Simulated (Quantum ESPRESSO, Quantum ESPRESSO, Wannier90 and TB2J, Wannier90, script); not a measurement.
**TB2J couplings of LiTiTe2 against self-consistent energies**

Aim: exchange couplings of LiTiTe2 from a Wannier model, and a test of them on the energies of other orders.

Method: PBE, plane waves, collinear spins, in Quantum ESPRESSO, Wannier90 and TB2J.

## (1) Set-up

Symmetry: P-3m1, No. 164, trigonal system. The conventional cell has a = 4.002 Å, b = 4.002 Å, c = 6.879 Å, α = 90.00°, β = 90.00°, γ = 120.00°. Nearest to Li lie 6 Te at 2.93 Å. Nearest to Ti lie 6 Te at 2.83 Å. Te has 3 Ti at 2.83 Å and 3 Li at 2.93 Å nearest. Farther neighbours and most contacts between anions are not listed.

The cell is taken from the Materials Project. The cell comes from a database of computed structures and need not be a phase that has been made.

## (2) The magnetic state

Isotropic couplings come from the two spin channels of a collinear state, so this run has no spin–orbit coupling. It also sets the energy scale for the windows.

Starting order: parallel moments.

scf.in reads:

```
&control
  calculation = 'scf', prefix = 'w', outdir = './tmp', pseudo_dir = './pseudo'
/
&system
  ibrav = 0, nat = 4, ntyp = 3
  ecutwfc = 71
  occupations = 'smearing', smearing = 'fd', degauss = 0.003675
  nbnd = 32
  nspin = 2
  starting_magnetization(2) = 0.125
/
&electrons
  conv_thr = 1e-09, mixing_beta = 0.4, mixing_mode = 'plain', electron_maxstep = 100
/
CELL_PARAMETERS angstrom
 4.00214553 0.00000000 0.00000000
 -2.00107277 3.46595970 0.00000000
 0.00000000 0.00000000 6.87854798
ATOMIC_SPECIES
 Li 1.0 Li.upf
 Ti 1.0 Ti.upf
 Te 1.0 Te.upf
ATOMIC_POSITIONS crystal
 Li 0.00000000 0.00000000 0.50000000
 Ti 0.00000000 0.00000000 0.00000000
 Te 0.33333333 0.66666667 0.23863635
 Te 0.66666667 0.33333333 0.76136365
K_POINTS automatic
 6 6 3 0 0 0
```

Command:

```sh
$ OMP_NUM_THREADS=1 mpirun -n 4 pw.x -nk 4 -in scf.in > scf.out
```

The log of the run:

```text
[excerpt: banner, timings and solver notes left out]
Program PWSCF v.7.5 starts
     bravais-lattice index     =            0
     lattice parameter (alat)  =       7.5630  a.u.
     unit-cell volume          =     643.8871 (a.u.)^3
     number of atoms/cell      =            4
     number of atomic types    =            3
     number of electrons       =        47.00
     number of Kohn-Sham states=           32
     kinetic-energy cutoff     =      71.0000  Ry
     charge density cutoff     =     284.0000  Ry
     scf convergence threshold =      1.0E-09
     mixing beta               =       0.4000
     number of iterations used =            8  plain     mixing
     Exchange-correlation= PBE
                           (   1   4   3   4   0   0   0)
     celldm(1)=   7.562959  celldm(2)=   0.000000  celldm(3)=   0.000000
     celldm(4)=   0.000000  celldm(5)=   0.000000  celldm(6)=   0.000000
     crystal axes: (cart. coord. in units of alat)
               a(1) = (   1.000000   0.000000   0.000000 )
               a(2) = (  -0.500000   0.866025   0.000000 )
               a(3) = (   0.000000   0.000000   1.718715 )
     reciprocal axes: (cart. coord. in units 2 pi/alat)
               b(1) = (  1.000000  0.577350 -0.000000 )
               b(2) = (  0.000000  1.154701  0.000000 )
               b(3) = (  0.000000 -0.000000  0.581830 )
     PseudoPot. # 1 for Li read from file:
     ./pseudo/Li.upf
     Pseudo is Norm-conserving, Zval =  3.0
     Generated using ONCVPSP code by D. R. Hamann
     PseudoPot. # 2 for Ti read from file:
     ./pseudo/Ti.upf
     Pseudo is Norm-conserving + core correction, Zval = 12.0
     Generated using ONCVPSP code by D. R. Hamann
     PseudoPot. # 3 for Te read from file:
     ./pseudo/Te.upf
     Pseudo is Norm-conserving + core correction, Zval = 16.0
     Generated using ONCVPSP code by D. R. Hamann
     atomic species   valence    mass     pseudopotential
     Li                3.00     1.00000     Li( 1.00)
     Ti               12.00     1.00000     Ti( 1.00)
     Te               16.00     1.00000     Te( 1.00)
     Starting magnetic structure
     atomic species   magnetization
     Li              0.000
     Ti              0.125
     Te              0.000
[... cut ...]
          k = 0.3333 0.5774 0.1939 (  6537 PWs)   bands (ev):
   -47.6380 -37.2435 -27.2196 -27.2180 -27.2180 -27.2158 -27.2086 -27.2083
   -27.2083 -27.2072 -27.1970 -27.1970 -23.9718 -23.9718 -23.7429  -1.3064
    -1.3064   5.2311   5.3559   5.3559   6.1697   7.2267   7.2267  10.5457
    10.6863  10.6863  11.7132  11.7132  13.7923  14.2094  14.2094  15.8301
          k = 0.0000 0.1925-0.1939 (  6501 PWs)   bands (ev):
   -47.6390 -37.2438 -27.2208 -27.2201 -27.2178 -27.2160 -27.2099 -27.2092
   -27.2080 -27.2074 -27.1993 -27.1989 -23.9604 -23.9549 -23.7511  -2.4109
    -1.8065   5.3049   6.4774   7.4568   7.5019   7.8877   8.4802  10.1504
    10.6578  10.8568  11.4299  12.0571  14.5540  14.8816  15.6879  16.0125
          k = 0.0000 0.3849-0.1939 (  6509 PWs)   bands (ev):
   -47.6384 -37.2436 -27.2202 -27.2200 -27.2178 -27.2150 -27.2101 -27.2088
   -27.2080 -27.2066 -27.1981 -27.1975 -23.9740 -23.9575 -23.7464  -1.8405
    -1.5384   5.1496   5.5086   6.5939   7.1714   7.3652   7.8752   9.8588
    10.8119  10.8482  11.8485  12.0827  13.3288  14.2347  14.5081  15.5800
          k =-0.1667 0.4811-0.1939 (  6509 PWs)   bands (ev):
   -47.6382 -37.2435 -27.2205 -27.2190 -27.2166 -27.2159 -27.2096 -27.2089
   -27.2078 -27.2066 -27.1974 -27.1970 -23.9771 -23.9625 -23.7440  -1.4953
    -1.3851   4.8545   5.1939   6.4510   6.7689   7.0358   7.3938  10.2423
    10.6392  10.8902  11.4456  12.2780  13.2651  14.3525  14.7174  15.4335
     the Fermi energy is     9.5914 ev
!    total energy              =    -552.79792700 Ry
     estimated scf accuracy    <          8.3E-10 Ry
     smearing contrib. (-TS)   =      -0.00091747 Ry
     internal energy E=F+TS    =    -552.79700952 Ry
     The total energy is F=E-TS. E is the sum of the following terms:
     one-electron contribution =    -269.23008493 Ry
     hartree contribution      =     148.07820903 Ry
     xc contribution           =    -119.46229201 Ry
     ewald contribution        =    -312.18284162 Ry
     total magnetization       =     0.94 Bohr mag/cell
     absolute magnetization    =     1.18 Bohr mag/cell
     convergence has been achieved in  12 iterations
     XML data file, charge density, pseudopotentials, collected wavefunctions
     Called by init_run:
     Called by electrons:
     Called by c_bands:
     Called by *egterg:
     Called by h_psi:
                                        0.00s GPU  (     463 calls)
     General routines
     Parallel routines
=------------------------------------------------------------------------------=
   JOB DONE.
=------------------------------------------------------------------------------=
=------------------------------------------------------------------------------=
   JOB DONE.
=------------------------------------------------------------------------------=
```

Wall time 36 s (4 MPI ranks of Arm Neoverse V2, shared host).

Numbers from this step:

- Fermi energy: 9.591 eV
- magnetization: 0.94 μB
- absolute magnetization: 1.18 μB

Spin moment in the sphere by atom:

| atom | spin moment in the sphere (μB) |
| --- | --- |
| Li1 | 0.001 |
| Ti2 | 0.825 |
| Te3 | -0.040 |
| Te4 | -0.040 |

The run ends ferromagnetic, in the typed pattern.

## (3) States on the Wannier mesh

This interface needs every point of a uniform mesh, without symmetry, and many empty states for the outer window.

nscf.in reads:

```
&control
  calculation = 'nscf', prefix = 'w', outdir = './tmp', pseudo_dir = './pseudo', verbosity = 'low'
/
&system
  ibrav = 0, nat = 4, ntyp = 3
  ecutwfc = 71
  occupations = 'smearing', smearing = 'fd', degauss = 0.003675
  nbnd = 38
  nspin = 2
  starting_magnetization(2) = 0.125
  nosym = .true., noinv = .true.
/
&electrons
  conv_thr = 1e-09, mixing_beta = 0.4, mixing_mode = 'plain', electron_maxstep = 100, diago_full_acc = .true.
/
CELL_PARAMETERS angstrom
 4.00214553 0.00000000 0.00000000
 -2.00107277 3.46595970 0.00000000
 0.00000000 0.00000000 6.87854798
ATOMIC_SPECIES
 Li 1.0 Li.upf
 Ti 1.0 Ti.upf
 Te 1.0 Te.upf
ATOMIC_POSITIONS crystal
 Li 0.00000000 0.00000000 0.50000000
 Ti 0.00000000 0.00000000 0.00000000
 Te 0.33333333 0.66666667 0.23863635
 Te 0.66666667 0.33333333 0.76136365
K_POINTS crystal
48
 0.0000000000 0.0000000000 0.0000000000 0.02083333
 0.0000000000 0.0000000000 0.3333333333 0.02083333
 0.0000000000 0.0000000000 0.6666666667 0.02083333
 ... (the rest of the uniform mesh)
```

Command:

```sh
$ OMP_NUM_THREADS=1 mpirun -n 4 pw.x -nk 4 -in nscf.in > nscf.out
```

The log of the run:

```text
[excerpt: banner, timings and solver notes left out]
[banner, memory and clock lines left out]
     bravais-lattice index     =            0
     lattice parameter (alat)  =       7.5630  a.u.
     unit-cell volume          =     643.8871 (a.u.)^3
     number of atoms/cell      =            4
     number of atomic types    =            3
     number of electrons       =        47.00
     number of Kohn-Sham states=           38
     kinetic-energy cutoff     =      71.0000  Ry
     charge density cutoff     =     284.0000  Ry
[...]
-47.6381 -37.2435 -27.2204 -27.2182 -27.2170 -27.2164 -27.2092 -27.2090
   -27.2079 -27.2069 -27.1974 -27.1971 -23.9752 -23.9642 -23.7440  -1.5341
    -1.3485   5.0754   5.2140   6.2125   6.6307   6.9494   7.5002  10.3672
    10.5805  10.8539  11.4075  12.0879  13.6641  14.1548  14.9558  15.9203
    16.4939  16.9690  17.3428  18.2937  19.1312  20.7233
     the Fermi energy is     9.5811 ev
     (compare with:     9.5914 eV, computed in scf)
     XML data file, pseudopotentials, collected wavefunctions
                                        0.00s GPU  (    1202 calls)
                                        0.00s GPU  (    1202 calls)
```

Wall time 72 s (4 MPI ranks).

## (4) The interface to Wannier90, spin up

Overlaps and projections are written for Wannier90; the same call with spin_component = 'down' serves the other channel.

pw2wan.in reads:

```
&inputpp
  outdir = './tmp', prefix = 'w', seedname = 'w_up'
  write_mmn = .true., write_amn = .true., spin_component = 'up'
/
```

Command:

```sh
$ OMP_NUM_THREADS=1 mpirun -n 4 pw2wannier90.x -in pw2wan.in > pw2wannier90_up.out
```

The log of the run:

```text
[excerpt: banner, timings and solver notes left out]
[banner, memory and clock lines left out]
     Reading nscf_save data
     ./tmp/w.save/
     IMPORTANT: XC functional enforced from input :
     Exchange-correlation= PBE
                           (   1   4   3   4   0   0   0)
     Any further DFT definition will be discarded
     Please, verify this is what you really want
     Reading collected, re-writing distributed wavefunctions
      Spin CASE ( up )
  Wannier mode is: standalone
  -----------------
  *** Reading nnkp
  -----------------
[...]
[... cut ...]
    0.500005    0.288672    1.308561  1  2  1    1.000000
    0.500005    0.288672    1.308561  1  3  1    1.000000
  Reading data about k-point neighbours
  All neighbours are found
  Opening pp-files
  *** Compute  A projections
  Number of local k points =       96
  AMN calculated
  ---------------
  *** Compute  M
  ---------------
  Number of local k points =       96
  MMN calculated
  *** Orbital terms are not computed
  *** SHC terms are not computed
  ----------------
  *** Write bands
  ----------------
  *** Plot info is not printed
  *** Parity info is not printed
  ------------
  *** Stop pp
  ------------
     Internal routines:
     Internal routines:
```

Wall time 13 s (4 MPI ranks).

## (5) Another try

This run tests a mistake that is easy to make.

w_up.win reads:

```
num_wann = 14
num_bands = 23
exclude_bands = 1-15
dis_win_max = 18.16
dis_froz_max = 15.67
dis_num_iter = 200
dis_conv_tol = 1e-7
dis_mix_ratio = 0.8
num_iter = 100
conv_tol = 1e-6
conv_window = 4
num_print_cycles = 50
guiding_centres = true
write_hr = true
write_xyz = true
begin projections
f=0.000000,0.000000,0.000000:s;d
f=0.333333,0.666667,0.238636:s;p
f=0.666667,0.333333,0.761364:s;p
end projections
begin unit_cell_cart
ang
 4.00214553 0.00000000 0.00000000
 -2.00107277 3.46595970 0.00000000
 0.00000000 0.00000000 6.87854798
end unit_cell_cart
begin atoms_frac
Li 0.00000000 0.00000000 0.50000000
Ti 0.00000000 0.00000000 0.00000000
Te 0.33333333 0.66666667 0.23863635
Te 0.66666667 0.33333333 0.76136365
end atoms_frac
mp_grid = 4 4 3
begin kpoints
 0.0000000000 0.0000000000 0.0000000000
 0.0000000000 0.0000000000 0.3333333333
 0.0000000000 0.0000000000 0.6666666667
 ... (the rest of the uniform mesh)
end kpoints
```

Command:

```sh
$ OMP_NUM_THREADS=1 wannier90.x w_up > wannier90_bad.out
```

The log of the run:

```text
[excerpt: banners, tables of k-points and intermediate centres left out]
                                    SYSTEM
                                    ------
                              Lattice Vectors (Ang)
                    a_1     4.002146   0.000000   0.000000
                    a_2    -2.001073   3.465960   0.000000
                    a_3     0.000000   0.000000   6.878548
                   Unit Cell Volume:      95.41423  (Ang^3)
                        Reciprocal-Space Vectors (Ang^-1)
                    b_1     1.569954   0.906413  -0.000000
[...]
|                   Outer:   -2.80730  to   18.16000  (eV)                   |
 |                   Inner:   -2.80730  to   15.67000  (eV)                   |
 +----------------------------------------------------------------------------+
 ERROR AT K-POINT    1 THERE ARE 17 BANDS INSIDE THE INNER WINDOW AND ONLY14 TARGET BANDS
BANDS: (eV)  -2.80730   -1.65589    4.22906    7.21006    7.21006    8.86878    9.27730    9.27730    9.34782    9.34782
   9.36642   11.78736   11.78736   13.07398   13.34629   15.30724   15.30724   16.90480   17.07044   17.39922
  17.39923
 Exiting.......
 dis_windows: More states in the frozen window than target WFs
 (rank: 0)
```

The run ended with an error.

The program's message: “dis_windows: More states in the frozen window than target WFs”

The fault put into the input: more frozen states than functions.

Every frozen state needs a function of its own, and at some k-point this window holds more states than there are functions. The top of the frozen window has to come down.

## (6) Subspace and localisation, spin up

Wannier90 first disentangles the subspace, then fixes the gauge.

w_up.win, as its differences from that of step 5:

```diff
@@ -4,3 +4,3 @@
 dis_win_max = 18.16
-dis_froz_max = 15.67
+dis_froz_max = 12.59
 dis_num_iter = 200
```

Command:

```sh
$ OMP_NUM_THREADS=1 mpirun -n 4 wannier90.x w_up > wannier90_up.out
```

The log of the run:

```text
[excerpt: banners, tables of k-points and intermediate centres left out]
                                    SYSTEM
                                    ------
                              Lattice Vectors (Ang)
                    a_1     4.002146   0.000000   0.000000
                    a_2    -2.001073   3.465960   0.000000
                    a_3     0.000000   0.000000   6.878548
                   Unit Cell Volume:      95.41423  (Ang^3)
                        Reciprocal-Space Vectors (Ang^-1)
                    b_1     1.569954   0.906413  -0.000000
[...]
 All done: wannier90 exiting
```

Wannier90's subspace iteration was stopped at its cap, which is common practice; the check of the interpolation is the first test of the model.

This step gave:

```
gauge-invariant spread : 24.34 Å²
diagonal spread        : 0.09191 Å²
off-diagonal spread    : 5.456 Å²
total spread           : 29.89 Å²
```

Interpolated by postw90 (geninterp) along a path through the zone, the model misses the run's bands near the Fermi energy by 21 meV r.m.s. (179 meV at most).

## (7) Subspace and localisation, spin down

w_dn.win is the same file as w_up.win; the overlaps are those of the other spin channel.

Command:

```sh
$ OMP_NUM_THREADS=1 mpirun -n 4 wannier90.x w_dn > wannier90_dn.out
```

The log of the run:

```text
[excerpt: banners, tables of k-points and intermediate centres left out]
                                    SYSTEM
                                    ------
                              Lattice Vectors (Ang)
                    a_1     4.002146   0.000000   0.000000
                    a_2    -2.001073   3.465960   0.000000
                    a_3     0.000000   0.000000   6.878548
                   Unit Cell Volume:      95.41423  (Ang^3)
                        Reciprocal-Space Vectors (Ang^-1)
                    b_1     1.569954   0.906413  -0.000000
[...]
 All done: wannier90 exiting
```

Wannier90's subspace iteration was stopped at its cap, which is common practice; the check of the interpolation is the first test of the model.

Numbers from this step:

- gauge-invariant spread: 24.97 Å²
- diagonal spread: 0.08015 Å²
- off-diagonal spread: 6.137 Å²
- total spread: 31.19 Å²

Interpolated by postw90 (geninterp) along a path through the zone, the model misses the run's bands near the Fermi energy by 18 meV r.m.s. (109 meV at most).

(Continued in part 2 of 2.)

[Logs and program files are shortened in this print: banners, set-up blocks, solver, clock and traceback lines can be left out without a mark of their own.]

[Logs are printed without paths, hosts, clocks, repeated set-up lines and the standing remarks that a program may print on its own settings, such as how far it seeks lower states.]

[Hosts, paths, dates, database ids (printed as entryN), source tags and the programs' standing remarks are cut or masked in the printed files.]

[Where a cell is said to come from a database of computed structures, the database is the Materials Project.]

[Lattice constants of own cells that a recipe calls measured were typed without a cited source.]
